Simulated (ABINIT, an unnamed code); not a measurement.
## BeS (F-43m): response to strain, field and displacements

Wanted: the second derivatives of the energy of BeS (F-43m) by strain, field and displacement.

Main program and level: ABINIT 10.8.3; DFT LDA, scalar-relativistic, plane waves, PseudoDojo norm-conserving pseudopotentials.

The database entry behind the starting cell differs from later determinations by our own check (0.1 to 0.3 % short, probably kX units), so it need not match the best structure at ambient conditions.

## (1) The starting structure

Symmetry: F-43m, No. 216, cubic system. Conventional cell: a = 4.796 Å, b = 4.796 Å, c = 4.796 Å, α = 90.00°, β = 90.00°, γ = 90.00°. Nearest to Be lie 4 S at 2.08 Å. Nearest to S lie 4 Be at 2.08 Å. Farther neighbours and most contacts between anions are not listed.

## (2) Relaxing the cell and atoms

The harmonic expansion starts where the forces on the atoms vanish, and stress shifts the frequencies, so cell and atoms are relaxed with tight thresholds.

The starting cell comes from a relaxation made beforehand in the unnamed code (LDA, PseudoDojo NC).

The input, relax.abi:

```
# relaxation
ionmov 2
optcell 2
dilatmx 1.08
ntime 40
tolmxf 1.0d-05
tolvrs 1.0d-14
prtwf 0
prtden 0
chksymtnons 0

# basis, mesh and filling
ecut 38.0
ecutsm 0.5
ngkpt 8 8 8
nshiftk 1
shiftk 0.0 0.0 0.0
istwfk *1
occopt 1
nband 5
nstep 100
diemac 9.0
prtebands 0
prtgsr 0
useylm 1

# cell and atoms
acell 6.408823221 6.408823221 6.408823221
rprim 
    -0.7071067812 0.0 0.7071067812
    0.0 0.7071067812 0.7071067812
    -0.7071067812 0.7071067812 0.0
ntypat 2
znucl 4 16
natom 2
typat 1 2
xred 
    0.0 0.0 0.0
    0.25 0.25 0.25
pp_dirpath "./pseudo"
pseudos "Be.upf, S.upf"
```

Launch:

```console
OMP_NUM_THREADS=1 mpirun -n 2 abinit relax.abi > relax.log
```

Numbers of over 12 decimals in the logs are rounded to 6 here.

relax.abo, the main output file:

```text
[banners, grids, parts of the stress and lines that vanish by symmetry left out]
- input  file    -> relax.abi
- output file    -> relax.abo
- root for input  files -> relaxi
[...]
Symmetries : space group F-4 3 m (#216); Bravais cF (face-center cubic)
[...]
mpw =        2685          nfft =       64000          nkpt =          29
[...]
== DATASET  1 ==================================================================
[...]
cutoff_energies: {ecut:  38.0, pawecutdg:  -1.0, }
[...]
ETOT  1  -24.956975739289    -2.496E+01 9.217E-02 3.628E+01
 ETOT  2  -24.970617246125    -1.364E-02 6.538E-06 2.729E+00
 ETOT  3  -24.970903133938    -2.859E-04 3.204E-06 2.674E-01
 ETOT  4  -24.970932120448    -2.899E-05 2.204E-07 1.265E-03
 ETOT  5  -24.970932183820    -6.337E-08 8.885E-10 5.847E-06
[...]
At SCF step   10       vres2   =  2.48E-15 < tolvrs=  1.00E-14 =>converged.
[...]
sigma(1 1)=  7.59774178E-07  sigma(3 2)=  0.00000000E+00
  sigma(2 2)=  7.59774178E-07  sigma(3 1)=  0.00000000E+00
  sigma(3 3)=  7.59774178E-07  sigma(2 1)=  0.00000000E+00
[...]
convergence: {deltae:  2.203E-13, res2:  2.482E-15, residm:  3.739E-19, diffor: null, }
etotal    :  -2.49709322E+01
[...]
ETOT  1  -24.970932188056    -2.497E+01 1.155E-09 6.136E-05
[...]
At SCF step    7       vres2   =  8.72E-15 < tolvrs=  1.00E-14 =>converged.
[...]
sigma(1 1)=  5.27339228E-07  sigma(3 2)=  0.00000000E+00
  sigma(2 2)=  5.27339228E-07  sigma(3 1)=  0.00000000E+00
  sigma(3 3)=  5.27339228E-07  sigma(2 1)=  0.00000000E+00
[...]
convergence: {deltae:  7.958E-13, res2:  8.719E-15, residm:  2.968E-19, diffor: null, }
etotal    :  -2.49709322E+01
[...]
ETOT  1  -24.970932177567    -2.497E+01 5.041E-11 3.157E-04
[...]
ETOT  7  -24.970932199997     2.451E-13 1.445E-18 4.504E-14
 ETOT  8  -24.970932199996     6.537E-13 5.379E-20 8.130E-17
 At SCF step    8       vres2   =  8.13E-17 < tolvrs=  1.00E-14 =>converged.
[...]
sigma(1 1)= -2.60013224E-09  sigma(3 2)=  0.00000000E+00
  sigma(2 2)= -2.60013224E-09  sigma(3 1)=  0.00000000E+00
  sigma(3 3)= -2.60013224E-09  sigma(2 1)=  0.00000000E+00
[...]
convergence: {deltae:  6.537E-13, res2:  8.130E-17, residm:  5.379E-20, diffor: null, }
etotal    :  -2.49709322E+01
[...]
At Broyd/MD step   3, gradients are converged :
[...]
sigma(1 1)= -2.60013224E-09  sigma(3 2)=  0.00000000E+00
  sigma(2 2)= -2.60013224E-09  sigma(3 1)=  0.00000000E+00
  sigma(3 3)= -2.60013224E-09  sigma(2 1)=  0.00000000E+00
[...]
- sigma(1 1)= -7.64985317E-05  sigma(3 2)=  0.00000000E+00
- sigma(2 2)= -7.64985317E-05  sigma(3 1)=  0.00000000E+00
- sigma(3 3)= -7.64985317E-05  sigma(2 1)=  0.00000000E+00
[...]
fcart     -0.0000000000E+00 -0.0000000000E+00 -0.0000000000E+00
           strten     -2.6001322428E-09 -2.6001322428E-09 -2.6001322436E-09
================================================================================

[key lines of the parts left out:]
pressure_GPa:   7.6499E-05
Total energy (etotal) [Ha]= -2.49709321999963E+01
```

Wall time 31 s (2 MPI ranks of Arm Neoverse N1, shared host).

Little changed from the start: no atom moved by 0.005 Å and no cell edge by 0.1 %.

Read from the output:

```
volume per atom : 13.79 Å³
pressure        : 7.65e-5 GPa
```

## (3) Self-consistent run for the response

The response is built on these wavefunctions, so the potential is converged far more tightly than an energy would need. The mesh is shifted off Γ, since shifted meshes converge sums over the zone faster. ecutsm smooths the kinetic energy at the cutoff, which the strain response needs since the basis changes with the cell.

The input, gs.abi:

```
# ground state
tolvrs 1.0d-16
prtden 1
prtwf 1

# basis, mesh and filling
ecut 38.0
ecutsm 0.5
ngkpt 6 6 6
nshiftk 4
shiftk 
    0.5 0.5 0.5
    0.5 0.0 0.0
    0.0 0.5 0.0
    0.0 0.0 0.5
istwfk *1
occopt 1
nband 5
nstep 100
diemac 9.0
prtebands 0
prtgsr 0
useylm 1

# cell and atoms
acell 6.408345802 6.408345802 6.408345802
rprim 
    -0.7071067812 0.0 0.7071067812
    0.0 0.7071067812 0.7071067812
    -0.7071067812 0.7071067812 0.0
ntypat 2
znucl 4 16
natom 2
typat 1 2
xred 
    0.0 0.0 0.0
    0.25 0.25 0.25
pp_dirpath "./pseudo"
pseudos "Be.upf, S.upf"
```

Launch:

```console
OMP_NUM_THREADS=1 mpirun -n 2 abinit gs.abi > gs.log
```

gs.abo, the main output file:

```text
[banners, grids, parts of the stress and lines that vanish by symmetry left out]
- input  file    -> gs.abi
- output file    -> gs.abo
- root for input  files -> gsi
[...]
Symmetries : space group F-4 3 m (#216); Bravais cF (face-center cubic)
[...]
mpw =        2098          nfft =       46656          nkpt =          28
[...]
== DATASET  1 ==================================================================
[...]
cutoff_energies: {ecut:  38.0, pawecutdg:  -1.0, }
[...]
ETOT  1  -24.954943161652    -2.495E+01 5.720E-02 2.608E+01
 ETOT  2  -24.970715489489    -1.577E-02 1.012E-06 1.465E+00
 ETOT  3  -24.970915135018    -1.996E-04 2.081E-06 1.784E-01
 ETOT  4  -24.970941958153    -2.682E-05 1.898E-07 7.504E-04
 ETOT  5  -24.970941997176    -3.902E-08 4.631E-10 3.977E-06
[...]
ETOT 10  -24.970941997383     2.558E-13 2.313E-19 3.361E-16
 ETOT 11  -24.970941997384    -1.108E-12 7.116E-22 2.500E-19
 At SCF step   11       vres2   =  2.50E-19 < tolvrs=  1.00E-16 =>converged.
[...]
sigma(1 1)= -3.15330718E-07  sigma(3 2)=  0.00000000E+00
  sigma(2 2)= -3.15330718E-07  sigma(3 1)=  0.00000000E+00
  sigma(3 3)= -3.15330718E-07  sigma(2 1)=  0.00000000E+00
[...]
convergence: {deltae: -1.108E-12, res2:  2.500E-19, residm:  7.116E-22, diffor: null, }
etotal    :  -2.49709420E+01
[...]
sigma(1 1)= -3.15330718E-07  sigma(3 2)=  0.00000000E+00
  sigma(2 2)= -3.15330718E-07  sigma(3 1)=  0.00000000E+00
  sigma(3 3)= -3.15330718E-07  sigma(2 1)=  0.00000000E+00
[...]
- sigma(1 1)= -9.27735002E-03  sigma(3 2)=  0.00000000E+00
- sigma(2 2)= -9.27735002E-03  sigma(3 1)=  0.00000000E+00
- sigma(3 3)= -9.27735002E-03  sigma(2 1)=  0.00000000E+00
[...]
fcart     -0.0000000000E+00 -0.0000000000E+00 -0.0000000000E+00
           strten     -3.1533071787E-07 -3.1533071787E-07 -3.1533071788E-07
================================================================================

[key lines of the parts left out:]
pressure_GPa:   9.2774E-03
```

The job ended after 11 s (2 MPI ranks).

This step gave:

- pressure: 0.009277 GPa

The cell stands at 0.0093 GPa, close enough for phonons.

## (4) Empty bands

Empty bands on the ground state's density check that the gap assumed so far is there in this cell.

The input, gap.abi:

```
# empty bands on the ground state's density
iscf -2
getden_filepath "gso_DEN"
tolwfr 1.0d-12
nbdbuf 2
prtwf 0

# basis, mesh and filling
ecut 38.0
ecutsm 0.5
ngkpt 8 8 8
nshiftk 1
shiftk 0.0 0.0 0.0
istwfk *1
occopt 1
nband 9
nstep 100
diemac 9.0
prtebands 0
prtgsr 0
useylm 1

# cell and atoms
acell 6.408345802 6.408345802 6.408345802
rprim 
    -0.7071067812 0.0 0.7071067812
    0.0 0.7071067812 0.7071067812
    -0.7071067812 0.7071067812 0.0
ntypat 2
znucl 4 16
natom 2
typat 1 2
xred 
    0.0 0.0 0.0
    0.25 0.25 0.25
pp_dirpath "./pseudo"
pseudos "Be.upf, S.upf"
```

Launch:

```console
OMP_NUM_THREADS=1 mpirun -n 2 abinit gap.abi > gap.log
```

gap.abo, the main output file:

```text
[banners, grids, parts of the stress and lines that vanish by symmetry left out]
- input  file    -> gap.abi
- output file    -> gap.abo
- root for input  files -> gapi
[...]
Symmetries : space group F-4 3 m (#216); Bravais cF (face-center cubic)
[...]
mpw =        2120          nfft =       46656          nkpt =          29
[...]
== DATASET  1 ==================================================================
[...]
cutoff_energies: {ecut:  38.0, pawecutdg:  -1.0, }
[...]
-outvars: echo values of variables after computation
            acell      6.4083458020E+00  6.4083458020E+00  6.4083458020E+00 Bohr
================================================================================
```

Wall time 9.1 s (2 MPI ranks).

This step gave:

```
gap on the k-mesh : 2.831 eV
```

In this cell the gap on the mesh is 2.8 eV, indirect (smallest direct 5.5 eV), so fixed occupations hold.

## (5) Zone-centre response

The derivative of the wavefunctions by k comes first, since the response to a field is built on it; then the field and the displacements that symmetry doesn't supply are solved at q = 0. Strain perturbations add the elastic and piezoelectric tensors.

It reads the wavefunctions written in step 3.

The input, dfpt_gamma.abi:

```
ndtset 2

# common to the responses
getwfk_filepath "gso_WFK"
kptopt 2
nqpt 1
qpt 0.0 0.0 0.0
asr 0
chneut 0

# d/dk
rfelfd1 2
rfdir1 1 1 1
iscf1 -3
tolwfr1 1.0d-20

# displacements, field, strain
rfphon2 1
rfatpol2 1 2
rfdir2 1 1 1
rfelfd2 3
getddk2 1
rfstrs2 3
tolvrs2 1.0d-10
prtwf2 0

# basis, mesh and filling
ecut 38.0
ecutsm 0.5
ngkpt 6 6 6
nshiftk 4
shiftk 
    0.5 0.5 0.5
    0.5 0.0 0.0
    0.0 0.5 0.0
    0.0 0.0 0.5
istwfk *1
occopt 1
nband 5
nstep 100
diemac 9.0
prtebands 0
prtgsr 0
useylm 1

# cell and atoms
acell 6.408345802 6.408345802 6.408345802
rprim 
    -0.7071067812 0.0 0.7071067812
    0.0 0.7071067812 0.7071067812
    -0.7071067812 0.7071067812 0.0
ntypat 2
znucl 4 16
natom 2
typat 1 2
xred 
    0.0 0.0 0.0
    0.25 0.25 0.25
pp_dirpath "./pseudo"
pseudos "Be.upf, S.upf"
```

Launch:

```console
OMP_NUM_THREADS=1 mpirun -n 2 abinit dfpt_gamma.abi > dfpt_gamma.log
```

dfpt_gamma.abo, the main output file:

```text
[banners, grids, parts of the stress and lines that vanish by symmetry left out]
- input  file    -> dfpt_gamma.abi
- output file    -> dfpt_gamma.abo
- root for input  files -> dfpt_gammai
[...]
DATASET    1 : space group F-4 3 m (#216); Bravais cF (face-center cubic)
[...]
nfft =       46656          nkpt =         432
[...]
DATASET    2 : space group F-4 3 m (#216); Bravais cF (face-center cubic)
[...]
nfft =       46656          nkpt =         432
[...]
== DATASET  1 ==================================================================
[...]
cutoff_energies: {ecut:  38.0, pawecutdg:  -1.0, }
[...]
- 16.00000   6.00000  180309                  znucl, zion, pspdat
[...]
Perturbation : derivative vs k along direction   1
[...]
-ETOT  1  -14.606519083087     -1.461E+01 4.606E+00 0.000E+00
 ETOT  2  -14.628542414467     -2.202E-02 1.006E-03 0.000E+00
 ETOT  3  -14.628603658838     -6.124E-05 2.871E-06 0.000E+00
 ETOT  4  -14.628603893850     -2.350E-07 1.374E-08 0.000E+00
 ETOT  5  -14.628603894878     -1.028E-09 9.162E-11 0.000E+00
[...]
At SCF step   10   max residual=  9.99E-21 < tolwfr=  1.00E-20 =>converged.
[...]
Perturbation : derivative vs k along direction   2
[...]
-ETOT  1  -14.606519081855     -1.461E+01 4.606E+00 0.000E+00
[...]
At SCF step   10   max residual=  9.99E-21 < tolwfr=  1.00E-20 =>converged.
[...]
Perturbation : derivative vs k along direction   3
[...]
-ETOT  1  -14.606519080622     -1.461E+01 4.606E+00 0.000E+00
[...]
At SCF step   10   max residual=  9.99E-21 < tolwfr=  1.00E-20 =>converged.
[...]
1        1       1.6648013103    0.0000000000
     1        2      -0.8324006551   -0.0000000000
     1        3      -0.8324006551   -0.0000000000
     2        1      -0.8324006551   -0.0000000000
     2        2       1.6648013102   -0.0000000000
     2        3       0.8324006551   -0.0000000000
     3        1      -0.8324006551   -0.0000000000
     3        2       0.8324006551   -0.0000000000
     3        3       1.6648013103    0.0000000000
[...]
== DATASET  2 ==================================================================
[...]
cutoff_energies: {ecut:  38.0, pawecutdg:  -1.0, }
[...]
Perturbation : displacement of atom   1   along direction   1
[...]
-ETOT  1   5.085553     -3.244E+03 6.916E+01 6.284E+02
[...]
At SCF step    9       vres2   =  2.33E-11 < tolvrs=  1.00E-10 =>converged.
[...]
Perturbation : displacement of atom   2   along direction   1
[...]
-ETOT  1   4.228822     -2.793E+02 1.355E+00 9.128E+02
[...]
At SCF step    9       vres2   =  1.35E-11 < tolvrs=  1.00E-10 =>converged.
[...]
Perturbation : homogeneous electric field along direction   1
[...]
-ETOT  1  -86.553630874315     -8.655E+01 4.756E+00 2.746E+04
[...]
At SCF step   10       vres2   =  1.76E-12 < tolvrs=  1.00E-10 =>converged.
[...]
-ETOT  1   3.046681     -2.718E+01 1.211E+02 6.224E+03
[...]
At SCF step    9       vres2   =  7.30E-11 < tolvrs=  1.00E-10 =>converged.
[...]
-ETOT  1   3.046723     -2.718E+01 1.211E+02 6.225E+03
[...]
-ETOT  1   3.046860     -2.718E+01 1.211E+02 6.225E+03
[...]
-ETOT  1   1.246348     -1.628E+01 6.639E+01 2.681E+03
[...]
-ETOT  1   1.246319     -1.628E+01 6.639E+01 2.681E+03
[...]
At SCF step    9       vres2   =  1.07E-12 < tolvrs=  1.00E-10 =>converged.
[...]
-ETOT  1   1.246409     -1.628E+01 6.639E+01 2.681E+03
[...]
ETOT  8  0.665599     -5.535E-12 3.365E-14 1.539E-10
 ETOT  9  0.665599     -3.482E-13 4.570E-16 1.122E-12
 At SCF step    9       vres2   =  1.12E-12 < tolvrs=  1.00E-10 =>converged.
[...]
Dielectric tensor, in cartesian coordinates,
[...]
1    4   1    4         5.4361204756        -0.0000000000
   1    4   2    4        -0.0000000000        -0.0000000000
   1    4   3    4        -0.0000000000        -0.0000000000
   2    4   1    4        -0.0000000000        -0.0000000000
   2    4   2    4         5.4361204756        -0.0000000000
   2    4   3    4         0.0000000000        -0.0000000000
   3    4   1    4        -0.0000000000        -0.0000000000
   3    4   2    4         0.0000000000        -0.0000000000
   3    4   3    4         5.4361204756        -0.0000000000
  Effective charges, in cartesian coordinates,
[...]
1    1   1    4         1.5401131009         0.0000000000
   2    1   1    4        -0.0000000000         0.0000000000
   3    1   1    4         0.0000000000         0.0000000000
   1    2   1    4        -1.5402289831         0.0000000000
   2    2   1    4         0.0000000000         0.0000000000
[...]
Effective charges, in cartesian coordinates,
[...]
Rigid-atom elastic tensor , in cartesian coordinates,
[...]
Rigid-atom proper piezoelectric tensor, in cartesian coordinates,
[...]
2    4   2    6         0.0115831492         0.0000000000
   2    4   3    6         0.0000000000         0.0000000000
   3    4   1    5         0.0000000000         0.0000000000
   3    4   2    5         0.0000000000         0.0000000000
   3    4   3    5         0.0000000000         0.0000000000
   3    4   1    6         0.0000000000         0.0000000000
   3    4   2    6        -0.0000000000         0.0000000000
   3    4   3    6         0.0115831492         0.0000000000
  Phonon wavevector (reduced coordinates) :  0.00000  0.00000  0.00000
 Phonon energies in Hartree :
[...]
Phonon frequencies in cm-1    :
-  3.165198E-01  3.165199E-01  3.165203E-01  5.936259E+02  5.936259E+02
-  5.936259E+02
  Phonon at Gamma, with non-analyticity in the
[...]
Phonon energies in Hartree :
[...]
Phonon frequencies in cm-1    :
-  3.165198E-01  3.165199E-01  3.166516E-01  5.936259E+02  5.936259E+02
-  6.804925E+02
  Phonon at Gamma, with non-analyticity in the
[...]
Phonon energies in Hartree :
[...]
Phonon frequencies in cm-1    :
-  3.165198E-01  3.165203E-01  3.166512E-01  5.936259E+02  5.936259E+02
-  6.804925E+02
  Phonon at Gamma, with non-analyticity in the
[...]
Phonon energies in Hartree :
[...]
Phonon frequencies in cm-1    :
-  3.165199E-01  3.165203E-01  3.166511E-01  5.936259E+02  5.936259E+02
-  6.804925E+02
[...]
fcart2     0.0000000000E+00  0.0000000000E+00  0.0000000000E+00
           strten2     0.0000000000E+00  0.0000000000E+00  0.0000000000E+00
================================================================================
```

Wall time 12 min (2 MPI ranks); 23 min of CPU time.

Numbers from this step:

- miss of the charge sum rule: 1.16e-4 e
- largest acoustic frequency at the zone centre before the sum rule: 0.32 cm⁻¹
- highest optical zone-centre mode (no LO-TO term): 593.6 cm⁻¹
- lowest optical zone-centre mode: 593.6 cm⁻¹
- mean high-frequency dielectric constant: 5.436
- largest Born charge in size (third of the trace): 1.540 e

Born charge (rows field, columns displacement), before the sum rule (e), principal values of the symmetric part by kind of site:

```csv
atom,atoms with these values,low,middle,high,mean
Be1,1,1.54,1.54,1.54,1.54
S2,1,-1.54,-1.54,-1.54,-1.54
```

In full for Be1:

```
1.54 0.00 0.00
0.00 1.54 0.00
0.00 0.00 1.54
```

High-frequency dielectric tensor:

```
5.44 0.00 0.00
0.00 5.44 0.00
0.00 0.00 5.44
```

The acoustic modes at Γ come out as far as 0.3 cm⁻¹ from zero, where they should vanish, a small numerical error; the Born charges miss their sum rule by 1.2e-4 e, which is good.

(Part 1 of 3 ends here.)

[Host names and launcher messages were left out of these logs when they were recorded.]

[Logs are printed without paths, hosts, clocks, repeated set-up lines and the standing remarks that a program may print on its own settings, such as how far it seeks lower states.]

[Hosts, paths, dates, database ids (printed as entryN), source tags and the programs' standing remarks are cut or masked in the printed files.]
